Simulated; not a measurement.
# CsPbCl3 (Pm-3m): G0W0 against the exchange fraction of its start, part 2 of 2

How do the start's gap and the G0W0 gap of CsPbCl3 (Pm-3m) follow the exact-exchange fraction?

G0W0 on a series of starts, plane waves, PAW. Known limits of the many-body steps: not at the basis limit; no spin-orbit coupling.

So far. Step 5 (Start PBE with 35 % screened exact exchange): Against the run with 4×4×4 mesh, 734 empty bands, screening to 150 eV on PBE with 20 % screened exact exchange, the gap moves by +0.24 eV, while the start moved by +0.42 eV.

## 6. Start PBE with 50 % screened exact exchange

This step: G0W0 on PBE, screened, (fraction 0.5, omega 0.2078 1/A), plane waves, PAW.

Contents of input.yaml:

```yaml
crystal:
  lattice:
    - [5.605, 0.0, 0.0]
    - [0.0, 5.605, 0.0]
    - [0.0, 0.0, 5.605]
  atoms:
    - { symbol: Cs, position: [0.0, 0.0, 0.0] }
    - { symbol: Pb, position: [0.5, 0.5, 0.5] }
    - { symbol: Cl, position: [0.5, 0.5, 0.0] }
    - { symbol: Cl, position: [0.0, 0.5, 0.5] }
    - { symbol: Cl, position: [0.5, 0.0, 0.5] }
kpoints:
  mp_grid: { grid: [4, 4, 4] }
hamiltonian:
  xc:
    exchange: pbe
    correlation: pbe
    exx: { coeff: 0.5, omega: 0.2078 }
scf:
  occupations: { method: fixed }
gw:
  n_empty_bands: 734
  ecut_chi: 150.0
  qp_bands: [v2, c2]
  qp_kpoints: band_edges
  screening: { model: contour_deformation }
```

Command:

```bash
$ dft run input.yaml --threads 3 --pin off --max-ram 92160MiB --backend cuda --events-out ev --progress --plain --runs-dir out --devices 1 --max-vram 13GiB
```

Numbers of over 12 decimals in the logs are rounded to 6 here.

The program printed:

```text
GPUs: using 1 of 1 available (devices: 1).
[...]
GPU FFT provider: cuFFT
GPU libraries: cuBLAS 13.8.2, cuFFT 12.4.0, cuSOLVER 12.3.4
Crystal: 5 atoms, lattice volume = 176.087 Å³
Basis set: ecut = 420 eV, 3407 PW (Γ)
Bands: 27, of which v1, the nominal top of the filled ones, is band 22 counted from 1 (21 counted from 0)
Symmetry: 48 space group operations
[...]
k-points: 10 of 64
[...]
8    23      6.9243    -7.8120    -3.1127   -11.2075  0.8510     7.2079     7.2072  root
     8    24      6.9243    -7.8120    -3.1127   -11.2075  0.8510     7.2079     7.2072  root
     9    21     -0.0657   -20.8929     2.2032   -18.5120  0.8064    -0.2437    -0.2433  root
     9    22      3.2859   -20.3407     0.4481   -19.5005  0.8345     2.8927     2.8939  root
     9    23      6.6117    -7.4079    -3.0751   -10.7535  0.8537     6.8829     6.8823  root
     9    24      6.6117    -7.4079    -3.0751   -10.7535  0.8537     6.8829     6.8823  root
[key lines of the parts left out:]
Free energy (F): -20844.819427 eV
Fermi energy:    3.285923 eV
```

Elapsed: 68 s, on 1 × NVIDIA H100 80GB HBM3 (shared by 6 runs) with 3 threads of AMD EPYC 7R13 (Zen 3), shared host; peak memory 2.8 GiB.

Numbers from this step:

| Item | Value |
| --- | --- |
| bands summed | 756 |
| RPA ε∞ on this mesh (eigenvalues) | 2.905, 2.905, 2.905 |
| plane waves in the screening matrix | 739 |
| G0W0 gap on the mesh | 3.988 eV |
| k of the valence top | -0.5, -0.5, -0.5 |
| k of the conduction bottom | -0.5, -0.5, -0.5 |
| starting gap on the mesh | 3.326 eV |
| least direct G0W0 gap on the computed points | 3.988 eV |

Against the run with 4×4×4 mesh, 734 empty bands, screening to 150 eV on PBE with 35 % screened exact exchange, the gap moves by +0.23 eV, while the start moved by +0.44 eV.

## 7. Start PBE with 90 % screened exact exchange

This step: G0W0 on PBE, screened, (fraction 0.9, omega 0.2078 1/A), plane waves, PAW.

Edit input.yaml of step 6 so:

```diff
@@ -17,3 +17,3 @@
     correlation: pbe
-    exx: { coeff: 0.5, omega: 0.2078 }
+    exx: { coeff: 0.9, omega: 0.2078 }
 scf:
```

The program printed:

```text
GPUs: using 1 of 1 available (devices: 1).
[...]
GPU FFT provider: cuFFT
GPU libraries: cuBLAS 13.8.2, cuFFT 12.4.0, cuSOLVER 12.3.4
Crystal: 5 atoms, lattice volume = 176.087 Å³
Basis set: ecut = 420 eV, 3407 PW (Γ)
Bands: 27, of which v1, the nominal top of the filled ones, is band 22 counted from 1 (21 counted from 0)
Symmetry: 48 space group operations
[...]
k-points: 10 of 64
[...]
5    23      7.8297    -7.8013    -2.9240   -10.7755  0.8768     7.8800     7.8800  root
     5    24      7.8297    -7.8013    -2.9240   -10.7755  0.8768     7.8800     7.8800  root
[...]
9    21     -1.7043   -20.8819     1.7534   -20.1648  0.8434    -0.6752    -0.6680  root
     9    22      2.5696   -20.2635     0.2373   -20.1059  0.8670     2.6492     2.6493  root
     9    23      7.1376    -7.0363    -2.8493    -9.9531  0.8813     7.2052     7.2051  root
     9    24      7.1376    -7.0363    -2.8493    -9.9531  0.8813     7.2052     7.2051  root
[key lines of the parts left out:]
Free energy (F): -20862.485762 eV
Fermi energy:    2.569626 eV
```

Elapsed: 83 s, on 1 × NVIDIA H100 80GB HBM3 (shared by 6 runs) with 3 threads; peak memory 3 GiB; 99 s of CPU time.

Numbers from this step:

| Item | Value |
| --- | --- |
| bands summed | 756 |
| RPA ε∞ on this mesh (eigenvalues) | 2.394, 2.394, 2.394 |
| plane waves in the screening matrix | 739 |
| G0W0 gap on the mesh | 4.556 eV |
| k of the valence top | -0.5, -0.5, -0.5 |
| k of the conduction bottom | -0.5, -0.5, -0.5 |
| starting gap on the mesh | 4.568 eV |
| least direct G0W0 gap on the computed points | 4.556 eV |

Against the run with 4×4×4 mesh, 734 empty bands, screening to 150 eV on PBE with 50 % screened exact exchange, the gap moves by +0.57 eV, while the start moved by +1.24 eV.

## 8. The series

All with 4×4×4 mesh, 734 empty bands, screening to 150 eV. The hybrids mix exact exchange into PBE, at short range alone; the row at zero is PBE. Times are wall times on 1 × NVIDIA H100 80GB HBM3 (shared by 6 runs) with 3 threads of AMD EPYC 7R13 (Zen 3), shared host, good to a factor of about two.

```
exact-exchange fraction  starting gap (eV)  G0W0 gap (eV)  shift (eV)  mean RPA ε∞  time
                      0               1.93           3.17       +1.24         4.35  24 s
                   0.05               2.06           3.26       +1.20         4.12  59 s
                    0.2               2.46           3.51       +1.05         3.59  65 s
                   0.35               2.88           3.76       +0.87         3.20  75 s
                    0.5               3.33           3.99       +0.66         2.90  68 s
                    0.9               4.57           4.56       −0.01         2.39  83 s
```

How the two edges are built up, in eV (the quasiparticle level is the starting level plus Σx plus Σc less Vxc):

```
                                  run               edge  start      Σx     Σc     Vxc     Z    QP
                                  PBE        valence top   4.12  -20.40   0.82  -18.75  0.78  3.29
                                  PBE  conduction bottom   6.05   -7.90  -3.37  -11.68  0.80  6.46
PBE with 90 % screened exact exchange        valence top   2.57  -20.26   0.24  -20.11  0.87  2.65
PBE with 90 % screened exact exchange  conduction bottom   7.14   -7.04  -2.85   -9.95  0.88  7.21
```

For a hybrid start, Vxc holds its share of exact exchange.

## 9. Outcome

* PBE: start 1.93 eV, G0W0 3.17 eV
* PBE with 5 % screened exact exchange: start 2.06 eV, G0W0 3.26 eV
* PBE with 20 % screened exact exchange: start 2.46 eV, G0W0 3.51 eV
* PBE with 35 % screened exact exchange: start 2.88 eV, G0W0 3.76 eV
* PBE with 50 % screened exact exchange: start 3.33 eV, G0W0 3.99 eV
* PBE with 90 % screened exact exchange: start 4.57 eV, G0W0 4.56 eV
* known limits: not at the basis limit; no spin-orbit coupling

In words: From 0 to 0.9 the starting gap changes by +2.64 eV and the G0W0 gap by +1.39 eV, while the mean ε∞ goes from 4.35 to 2.39. The correction changes sign near 0.89, where start and G0W0 agree at about 4.55 eV. Bands and cutoff are finite, so the gap is not at the basis limit. The miss can reach some tenths of an eV and take either sign; the mesh is an error of its own. Where an edge is built on 6p states of lead, bismuth or thallium, scalar-relativistic gaps usually stand too wide, by a few tenths to over one eV. This is the ideal cubic cell; many perovskites, halides above all, are cubic only on average, and local tilts or off-centring can widen the gap. The many-body steps are scalar-relativistic: spin-orbit coupling is not in them.

[Paths, hosts, dates, memory and timing lines, banners, echoed tables and standing remarks are left out of the program output.]

[Logs are printed without paths, hosts, clocks, repeated set-up lines and the standing remarks that a program may print on its own settings, such as how far it seeks lower states.]

[Runs of the session that timed out or met a known fault of the program may be left out.]

[Cells called generated may have been cut or substituted from an entry of the Crystallography Open Database or the Materials Project.]

[Hosts, paths, dates, database ids (printed as entryN), source tags and the programs' standing remarks are cut or masked in the printed files.]
